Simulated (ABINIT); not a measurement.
# GaS (P6_3/mmc): G0W0 in ABINIT against the wavefunction cutoff in GW

Aim: move the wavefunction cutoff in GW of a G0W0 run on GaS (P6_3/mmc) over a wide range.

Main program and level: ABINIT 10.8.3; PBE and many-body steps on it, plane waves.

### 1. The structure

Symmetry: P6_3/mmc, No. 194, hexagonal system. The conventional cell has a = 3.585 Å, b = 3.585 Å, c = 15.500 Å, α = 90.00°, β = 90.00°, γ = 120.00°. Nearest to Ga lie 3 S at 2.34 Å and 1 Ga at 2.48 Å. S has 3 Ga at 2.34 Å nearest. Farther neighbours and most contacts between anions are not listed.

The cell and positions come from the Crystallography Open Database and are kept as given unless a step says otherwise.

### 2. Screening, 3×3×1 mesh, 137 bands, screening to 106.1 eV

This step: ABINIT 10.8.3; RPA screening on PBE, plane waves, norm-conserving pseudopotentials.

The RPA dielectric matrix is built and inverted for each q.

Contents of run.abi:

```
acell 3*1.0 Angstrom
rprim 
  3.585000000019 -0.000000000004 0.000000000000
  -1.792500000006 3.104701072586 0.000000000000
  0.000000000000 0.000000000000 15.500000000000
ntypat 2
znucl 31 16
natom 8
typat 1 1 1 1 2 2 2 2
xred 
  0.333333333333 0.666666666667 0.170000000000
  0.666666666667 0.333333333333 0.670000000000
  0.333333333333 0.666666666667 0.330000000000
  0.666666666667 0.333333333333 0.830000000000
  0.333333333333 0.666666666667 0.600000000000
  0.666666666667 0.333333333333 0.100000000000
  0.333333333333 0.666666666667 0.900000000000
  0.666666666667 0.333333333333 0.400000000000
pp_dirpath "pseudos"
pseudos "Ga.upf, S.upf"
ecut 36
ngkpt 3 3 1
nshiftk 1
shiftk 0 0 0
kptopt 1
chksymbreak 0
istwfk *1
occopt 1
irdwfk 1
optdriver 3
nband 137
ecuteps 3.9
inclvkb 2
awtr 1
symchi 1
ecutwfn 10.8
indata_prefix "in"
outdata_prefix "out"
tmpdata_prefix "tmp"
```

The run is started by

```
$ OMP_NUM_THREADS=1 mpirun -n 8 abinit run.abi > log
```

The program printed:

```text
.Version 10.8.3 of ABINIT. v10.8.2 released Aug 2026.

 Symmetries : space group P6_3/m m c (#194); Bravais hP (primitive hexag.)
[... echo of the input left out ...]
== DATASET  1 ==================================================================
-   mpi_nproc: 8, omp_nthreads: 1 (-1 if OMP is not activated)

--- !DatasetInfo
iteration_state: {dtset: 1, }
dimensions: {natom: 8, nkpt: 3, mband: 137, nsppol: 1, nspinor: 1, nspden: 1, mpw: 2001, }
cutoff_energies: {ecut:  10.8, pawecutdg:  -1.0, }
electrons: {nelect:   7.60000000E+01, charge:   0.00000000E+00, occopt:   1.00000000E+00, tsmear:   1.00000000E-02, }

 SCREENING: Calculation of the susceptibility and dielectric matrices

 Based on a program developped by R.W. Godby, V. Olevano, G. Onida, and L. Reining.
 Incorporated in ABINIT by V. Olevano, G.-M. Rignanese, and M. Torrent.
.Using double precision arithmetic ; gwpc =  8

[... cell and pseudopotentials left out ...]
--------------------------------------------------------------------------------

 ==== K-mesh for the wavefunctions ====
 Number of points in the irreducible wedge :     3
[... list of points left out ...]
 Together with 24 symmetry operations and time-reversal symmetry
 yields     9 points in the full Brillouin Zone.

 ==== Q-mesh for the screening function ====
 Number of points in the irreducible wedge :     3
[... list of points left out ...]
 Together with 24 symmetry operations and time-reversal symmetry
 yields     9 points in the full Brillouin Zone.

 setmesh: FFT mesh size selected  =    15x   15x   72
          total number of points  =        16200

 vcoul_init : cutoff-mode = AUXILIARY_FUNCTION
 q-points for optical limit:   1
     1)      0.000010    0.000020    0.000030

- screening: taking advantage of time-reversal symmetry
- Maximum band index for partially occupied states nbvw = 38
- Remaining bands to be divided among processors   nbcw = 99
- Number of bands treated by each node ~12

 Number of electrons calculated from density =   70.4773; Expected =   76.0000
 average of density, n =  0.060536
 r_s =    1.5799
 omega_plasma =   23.7335 [eV]

 calculating chi0 at frequencies [eV] :
  1    0.000000E+00    0.000000E+00
  2    0.000000E+00    2.373349E+01

--------------------------------------------------------------------------------
  q-point number  1        q = ( 0.000000, 0.000000, 0.000000) [r.l.u.]
--------------------------------------------------------------------------------
[... chi0 elements left out ...]
 For q-point:  0.000010 0.000020 0.000030
  dielectric constant =   9.7626
  dielectric constant without local fields =  11.1781

  Average fulfillment of the sum rule on Im[epsilon] for q-point    1 :     57.98  [%]
[... wings left out ...]
  q-point number  2        q = ( 0.333333, 0.000000, 0.000000) [r.l.u.]
--------------------------------------------------------------------------------
[... chi0 elements left out ...]
  Average fulfillment of the sum rule on Im[epsilon] for q-point    2 :     46.93  [%]

 [... 1 further q-points ...]
```

Elapsed: 13 s, on 8 MPI ranks of AMD EPYC 7R43, shared host; peak memory 1.1 GiB; 1.7 min of CPU time.

Numbers from this step:

| Property | Result |
| --- | --- |
| ε∞ with local fields, on this mesh, along the program's q direction | 9.763 |
| the same without local fields | 11.18 |
| plasma frequency | 23.73 eV |
| plane waves in the screening matrix | 393 |

Local fields lower ε∞ by 13 %. On a Γ-centred mesh this coarse the value itself is usually too large, while a short band sum pulls it down.

### 3. 10.8 Ha

This step: G0W0 on PBE, plane waves, norm-conserving pseudopotentials.

run.abi, as its differences from that of step 2:

```diff
@@ -29,8 +29,15 @@
 irdwfk 1
-optdriver 3
+optdriver 4
 nband 137
+gwcalctyp 0
+ecutsigx 10.8
+symsigma 1
+nkptgw 1
+kptgw 
+  0.0000000000 0.0000000000 0.0000000000
+bdgw 
+  36 40
 ecuteps 3.9
-inclvkb 2
-awtr 1
-symchi 1
+irdscr 1
+ppmodel 1
 ecutwfn 10.8
```

The program printed:

```text
.Version 10.8.3 of ABINIT. v10.8.2 released Aug 2026.

 Symmetries : space group P6_3/m m c (#194); Bravais hP (primitive hexag.)
[... echo of the input left out ...]
== DATASET  1 ==================================================================
-   mpi_nproc: 8, omp_nthreads: 1 (-1 if OMP is not activated)

--- !DatasetInfo
iteration_state: {dtset: 1, }
dimensions: {natom: 8, nkpt: 3, mband: 137, nsppol: 1, nspinor: 1, nspden: 1, mpw: 2001, }
cutoff_energies: {ecut:  10.8, pawecutdg:  -1.0, }
electrons: {nelect:   7.60000000E+01, charge:   0.00000000E+00, occopt:   1.00000000E+00, tsmear:   1.00000000E-02, }

 SIGMA: Calculation of the GW corrections

 Based on a program developped by R.W. Godby, V. Olevano, G. Onida, and L. Reining.
 Incorporated in ABINIT by V. Olevano, G.-M. Rignanese, and M. Torrent.
.Using double precision arithmetic ; gwpc =  8

[... cell and pseudopotentials left out ...]
--------------------------------------------------------------------------------

 ==== K-mesh for the wavefunctions ====
 Number of points in the irreducible wedge :     3
[... list of points left out ...]
 Together with 24 symmetry operations and time-reversal symmetry
 yields     9 points in the full Brillouin Zone.

 ==== Q-mesh for screening function ====
 Number of points in the irreducible wedge :     3
[... list of points left out ...]
 Together with 24 symmetry operations and time-reversal symmetry
 yields     9 points in the full Brillouin Zone.

 vcoul_init : cutoff-mode = AUXILIARY_FUNCTION
 q-points for optical limit:   1
     1)      0.000010    0.000020    0.000030
 setmesh: FFT mesh size selected  =    18x   18x   90
          total number of points  =        29160

 Number of electrons calculated from density =   70.4773; Expected =   76.0000
 average of density, n =  0.060536
 r_s =    1.5799
 omega_plasma =   23.7335 [eV]

 === KS Band Gaps ===
  >>>> For spin  1
   Minimum direct gap =   1.6510 [eV], located at k-point      :   0.0000  0.0000  0.0000
   Fundamental gap    =   1.6510 [eV], Top of valence bands at :   0.0000  0.0000  0.0000
                                       Bottom of conduction at :   0.0000  0.0000  0.0000
 SIGMA fundamental parameters:
 PLASMON POLE MODEL  1
 number of plane-waves for SigmaX                 1939
 number of plane-waves for SigmaC and W            393
 number of plane-waves for wavefunctions          1939
 number of bands                                   137
 number of independent spin polarizations            1
 number of spinorial components                      1
 number of k-points in IBZ                           3
 number of q-points in IBZ                           3
 number of symmetry operations                      24
 number of k-points in BZ                            9
 number of q-points in BZ                            9
 number of frequencies for dSigma/dE                 9
 frequency step for dSigma/dE [eV]                0.25
 number of omega for Sigma on real axis              0
 max omega for Sigma on real axis  [eV]           0.00
 zcut for avoiding poles [eV]                     0.10

 EPSILON^-1 parameters (SCR file):
 dimension of the eps^-1 matrix on file            393
 dimension of the eps^-1 matrix used               393
 number of plane-waves for wavefunctions          1939
 number of bands                                   137
 number of q-points in IBZ                           3
 number of frequencies                               2
 number of real frequencies                          1
 number of imag frequencies                          1

 matrix elements of self-energy operator (all in [eV])

 Perturbative Calculation

--- !SelfEnergy_ee
iteration_state: {dtset: 1, }
kpoint     : [   0.000,    0.000,    0.000, ]
spin       : 1
KS_gap     :    1.651
QP_gap     :    2.683
Delta_QP_KS:    1.032
data: !SigmaeeData |
     Band     E0 <VxcDFT>   SigX SigC(E0)      Z dSigC/dE  Sig(E)    E-E0       E
       36   2.292 -13.683 -16.798   2.797   0.777  -0.287 -13.930  -0.247   2.045
       37   2.292 -13.683 -16.798   2.797   0.777  -0.287 -13.930  -0.247   2.045
       38   3.710 -12.988 -15.227   1.939   0.784  -0.276 -13.223  -0.235   3.474
       39   5.361 -12.521  -7.933  -3.589   0.797  -0.255 -11.725   0.796   6.157
       40   6.061 -12.830  -8.075  -3.647   0.792  -0.263 -11.953   0.878   6.939

== END DATASET(S) ==============================================================
================================================================================

 -outvars: echo values of variables after computation  --------
           etotal      0.0000000000E+00
            nband         137
             nkpt           3
          spgroup         194
 [... the other variables as echoed above ...]

 Calculation completed.
```

The job ended after 7.8 s (8 MPI ranks; peak memory 0.91 GiB; 59 s of CPU time).

Numbers from this step:

```
G0W0 gap on the points computed              : 2.683 eV
starting gap on the mesh                     : 1.651 eV
k of the valence top                         : 0, 0, 0
k of the conduction bottom                   : 0, 0, 0
Z at the valence top                         : 0.784
Z at the conduction bottom                   : 0.797
least direct G0W0 gap on the computed points : 2.683 eV
```

### 4. Screening, 3×3×1 mesh, 137 bands, screening to 106.1 eV

This step: RPA screening on PBE, plane waves, norm-conserving pseudopotentials.

run.abi, as its differences from that of step 3:

```diff
@@ -29,16 +29,9 @@
 irdwfk 1
-optdriver 4
+optdriver 3
 nband 137
-gwcalctyp 0
-ecutsigx 10.8
-symsigma 1
-nkptgw 1
-kptgw 
-  0.0000000000 0.0000000000 0.0000000000
-bdgw 
-  36 40
 ecuteps 3.9
-irdscr 1
-ppmodel 1
-ecutwfn 10.8
+inclvkb 2
+awtr 1
+symchi 1
+ecutwfn 18
 indata_prefix "in"
```

The program printed:

```text
.Version 10.8.3 of ABINIT. v10.8.2 released Aug 2026.

 Symmetries : space group P6_3/m m c (#194); Bravais hP (primitive hexag.)
[... echo of the input left out ...]
== DATASET  1 ==================================================================
-   mpi_nproc: 8, omp_nthreads: 1 (-1 if OMP is not activated)

--- !DatasetInfo
iteration_state: {dtset: 1, }
dimensions: {natom: 8, nkpt: 3, mband: 137, nsppol: 1, nspinor: 1, nspden: 1, mpw: 4303, }
cutoff_energies: {ecut:  18.0, pawecutdg:  -1.0, }
electrons: {nelect:   7.60000000E+01, charge:   0.00000000E+00, occopt:   1.00000000E+00, tsmear:   1.00000000E-02, }

 SCREENING: Calculation of the susceptibility and dielectric matrices

 Based on a program developped by R.W. Godby, V. Olevano, G. Onida, and L. Reining.
 Incorporated in ABINIT by V. Olevano, G.-M. Rignanese, and M. Torrent.
.Using double precision arithmetic ; gwpc =  8

[... cell and pseudopotentials left out ...]
--------------------------------------------------------------------------------

 ==== K-mesh for the wavefunctions ====
 Number of points in the irreducible wedge :     3
[... list of points left out ...]
 Together with 24 symmetry operations and time-reversal symmetry
 yields     9 points in the full Brillouin Zone.

 ==== Q-mesh for the screening function ====
 Number of points in the irreducible wedge :     3
[... list of points left out ...]
 Together with 24 symmetry operations and time-reversal symmetry
 yields     9 points in the full Brillouin Zone.

 setmesh: FFT mesh size selected  =    20x   20x   90
          total number of points  =        36000

 vcoul_init : cutoff-mode = AUXILIARY_FUNCTION
 q-points for optical limit:   1
     1)      0.000010    0.000020    0.000030

- screening: taking advantage of time-reversal symmetry
- Maximum band index for partially occupied states nbvw = 38
- Remaining bands to be divided among processors   nbcw = 99
- Number of bands treated by each node ~12

 Number of electrons calculated from density =   75.4055; Expected =   76.0000
 average of density, n =  0.064769
 r_s =    1.5447
 omega_plasma =   24.5493 [eV]

 calculating chi0 at frequencies [eV] :
  1    0.000000E+00    0.000000E+00
  2    0.000000E+00    2.454927E+01

--------------------------------------------------------------------------------
  q-point number  1        q = ( 0.000000, 0.000000, 0.000000) [r.l.u.]
--------------------------------------------------------------------------------
[... chi0 elements left out ...]
 For q-point:  0.000010 0.000020 0.000030
  dielectric constant =   9.7394
  dielectric constant without local fields =  11.1457

  Average fulfillment of the sum rule on Im[epsilon] for q-point    1 :     46.94  [%]
[... wings left out ...]
  q-point number  2        q = ( 0.333333, 0.000000, 0.000000) [r.l.u.]
--------------------------------------------------------------------------------
[... chi0 elements left out ...]
  Average fulfillment of the sum rule on Im[epsilon] for q-point    2 :     43.19  [%]

 [... 1 further q-points ...]
```

Run time: 21 s. Hardware: 8 MPI ranks; peak memory 1.7 GiB; 2.8 min of CPU time.

This step gave:

```yaml
eps_infinity_with_local_fields_on_this_mesh_along_the_program_s_q_direction: 9.739
the_same_without_local_fields: 11.15
plasma_frequency: 24.55 eV
plane_waves_in_the_screening_matrix: 393
```

### 5. 18 Ha

The self-energy is evaluated for the states that the input lists, and the levels follow from it, in one-shot runs by the linearised quasiparticle equation.

This step: G0W0 on PBE, plane waves, norm-conserving pseudopotentials.

run.abi, as its differences from that of step 4:

```diff
@@ -29,8 +29,15 @@
 irdwfk 1
-optdriver 3
+optdriver 4
 nband 137
+gwcalctyp 0
+ecutsigx 18
+symsigma 1
+nkptgw 1
+kptgw 
+  0.0000000000 0.0000000000 0.0000000000
+bdgw 
+  36 40
 ecuteps 3.9
-inclvkb 2
-awtr 1
-symchi 1
+irdscr 1
+ppmodel 1
 ecutwfn 18
```

The program printed:

```text
.Version 10.8.3 of ABINIT. v10.8.2 released Aug 2026.

 Symmetries : space group P6_3/m m c (#194); Bravais hP (primitive hexag.)
[... echo of the input left out ...]
== DATASET  1 ==================================================================
-   mpi_nproc: 8, omp_nthreads: 1 (-1 if OMP is not activated)

--- !DatasetInfo
iteration_state: {dtset: 1, }
dimensions: {natom: 8, nkpt: 3, mband: 137, nsppol: 1, nspinor: 1, nspden: 1, mpw: 4303, }
cutoff_energies: {ecut:  18.0, pawecutdg:  -1.0, }
electrons: {nelect:   7.60000000E+01, charge:   0.00000000E+00, occopt:   1.00000000E+00, tsmear:   1.00000000E-02, }

 SIGMA: Calculation of the GW corrections

 Based on a program developped by R.W. Godby, V. Olevano, G. Onida, and L. Reining.
 Incorporated in ABINIT by V. Olevano, G.-M. Rignanese, and M. Torrent.
.Using double precision arithmetic ; gwpc =  8

[... cell and pseudopotentials left out ...]
--------------------------------------------------------------------------------

 ==== K-mesh for the wavefunctions ====
 Number of points in the irreducible wedge :     3
[... list of points left out ...]
 Together with 24 symmetry operations and time-reversal symmetry
 yields     9 points in the full Brillouin Zone.

 ==== Q-mesh for screening function ====
 Number of points in the irreducible wedge :     3
[... list of points left out ...]
 Together with 24 symmetry operations and time-reversal symmetry
 yields     9 points in the full Brillouin Zone.

 vcoul_init : cutoff-mode = AUXILIARY_FUNCTION
 q-points for optical limit:   1
     1)      0.000010    0.000020    0.000030
 setmesh: FFT mesh size selected  =    24x   24x  120
          total number of points  =        69120

 Number of electrons calculated from density =   75.4055; Expected =   76.0000
[...]
number of q-points in IBZ                           3
 number of symmetry operations                      24
 number of k-points in BZ                            9
 number of q-points in BZ                            9
 number of frequencies for dSigma/dE                 9
 frequency step for dSigma/dE [eV]                0.25
 number of omega for Sigma on real axis              0
 max omega for Sigma on real axis  [eV]           0.00
 zcut for avoiding poles [eV]                     0.10

 EPSILON^-1 parameters (SCR file):
 dimension of the eps^-1 matrix on file            393
 dimension of the eps^-1 matrix used               393
 number of plane-waves for wavefunctions          4303
 number of bands                                   137
 number of q-points in IBZ                           3
 number of frequencies                               2
 number of real frequencies                          1
 number of imag frequencies                          1

 matrix elements of self-energy operator (all in [eV])

 Perturbative Calculation

--- !SelfEnergy_ee
iteration_state: {dtset: 1, }
kpoint     : [   0.000,    0.000,    0.000, ]
spin       : 1
KS_gap     :    1.651
QP_gap     :    2.555
Delta_QP_KS:    0.904
data: !SigmaeeData |
     Band     E0 <VxcDFT>   SigX SigC(E0)      Z dSigC/dE  Sig(E)    E-E0       E
       36   2.292 -13.952 -17.084   2.818   0.776  -0.289 -14.196  -0.244   2.048
       37   2.292 -13.952 -17.084   2.818   0.776  -0.289 -14.196  -0.244   2.048
       38   3.710 -13.108 -15.394   1.946   0.783  -0.278 -13.375  -0.266   3.444
       39   5.361 -12.270  -7.866  -3.603   0.796  -0.256 -11.632   0.638   5.999
       40   6.061 -12.659  -8.052  -3.659   0.791  -0.265 -11.909   0.750   6.811

== END DATASET(S) ==============================================================
================================================================================

 -outvars: echo values of variables after computation  --------
           etotal      0.0000000000E+00
            nband         137
             nkpt           3
          spgroup         194
 [... the other variables as echoed above ...]

 Calculation completed.
```

Wall time 9.2 s (8 MPI ranks); peak memory 1.1 GiB; 70 s of CPU time.

Numbers from this step:

```
G0W0 gap on the points computed              : 2.555 eV
starting gap on the mesh                     : 1.651 eV
k of the valence top                         : 0, 0, 0
k of the conduction bottom                   : 0, 0, 0
Z at the valence top                         : 0.783
Z at the conduction bottom                   : 0.796
least direct G0W0 gap on the computed points : 2.555 eV
```

The gap on the mesh goes from 1.65 eV to 2.55 eV, a correction of +0.90 eV.

(Continued in part 2 of 2.)

[Paths, hosts, dates, memory and timing lines, banners, echoed tables and standing remarks are left out of the program output.]

[Logs are printed without paths, hosts, clocks, repeated set-up lines and the standing remarks that a program may print on its own settings, such as how far it seeks lower states.]

[Runs of the session that timed out or met a known fault of the program may be left out.]

[Hosts, paths, dates, database ids (printed as entryN), source tags and the programs' standing remarks are cut or masked in the printed files.]

[G0W0 gaps are taken among the corrected bands and points alone; a level outside them can change the order at an edge.]

[Where the unnamed code stands beside ABINIT at settings called matched, ABINIT's density can come from a denser mesh and the files from another edition; pairs whose starting gaps differed by over 0.03 eV were left out, so agreement reads better than it is.]
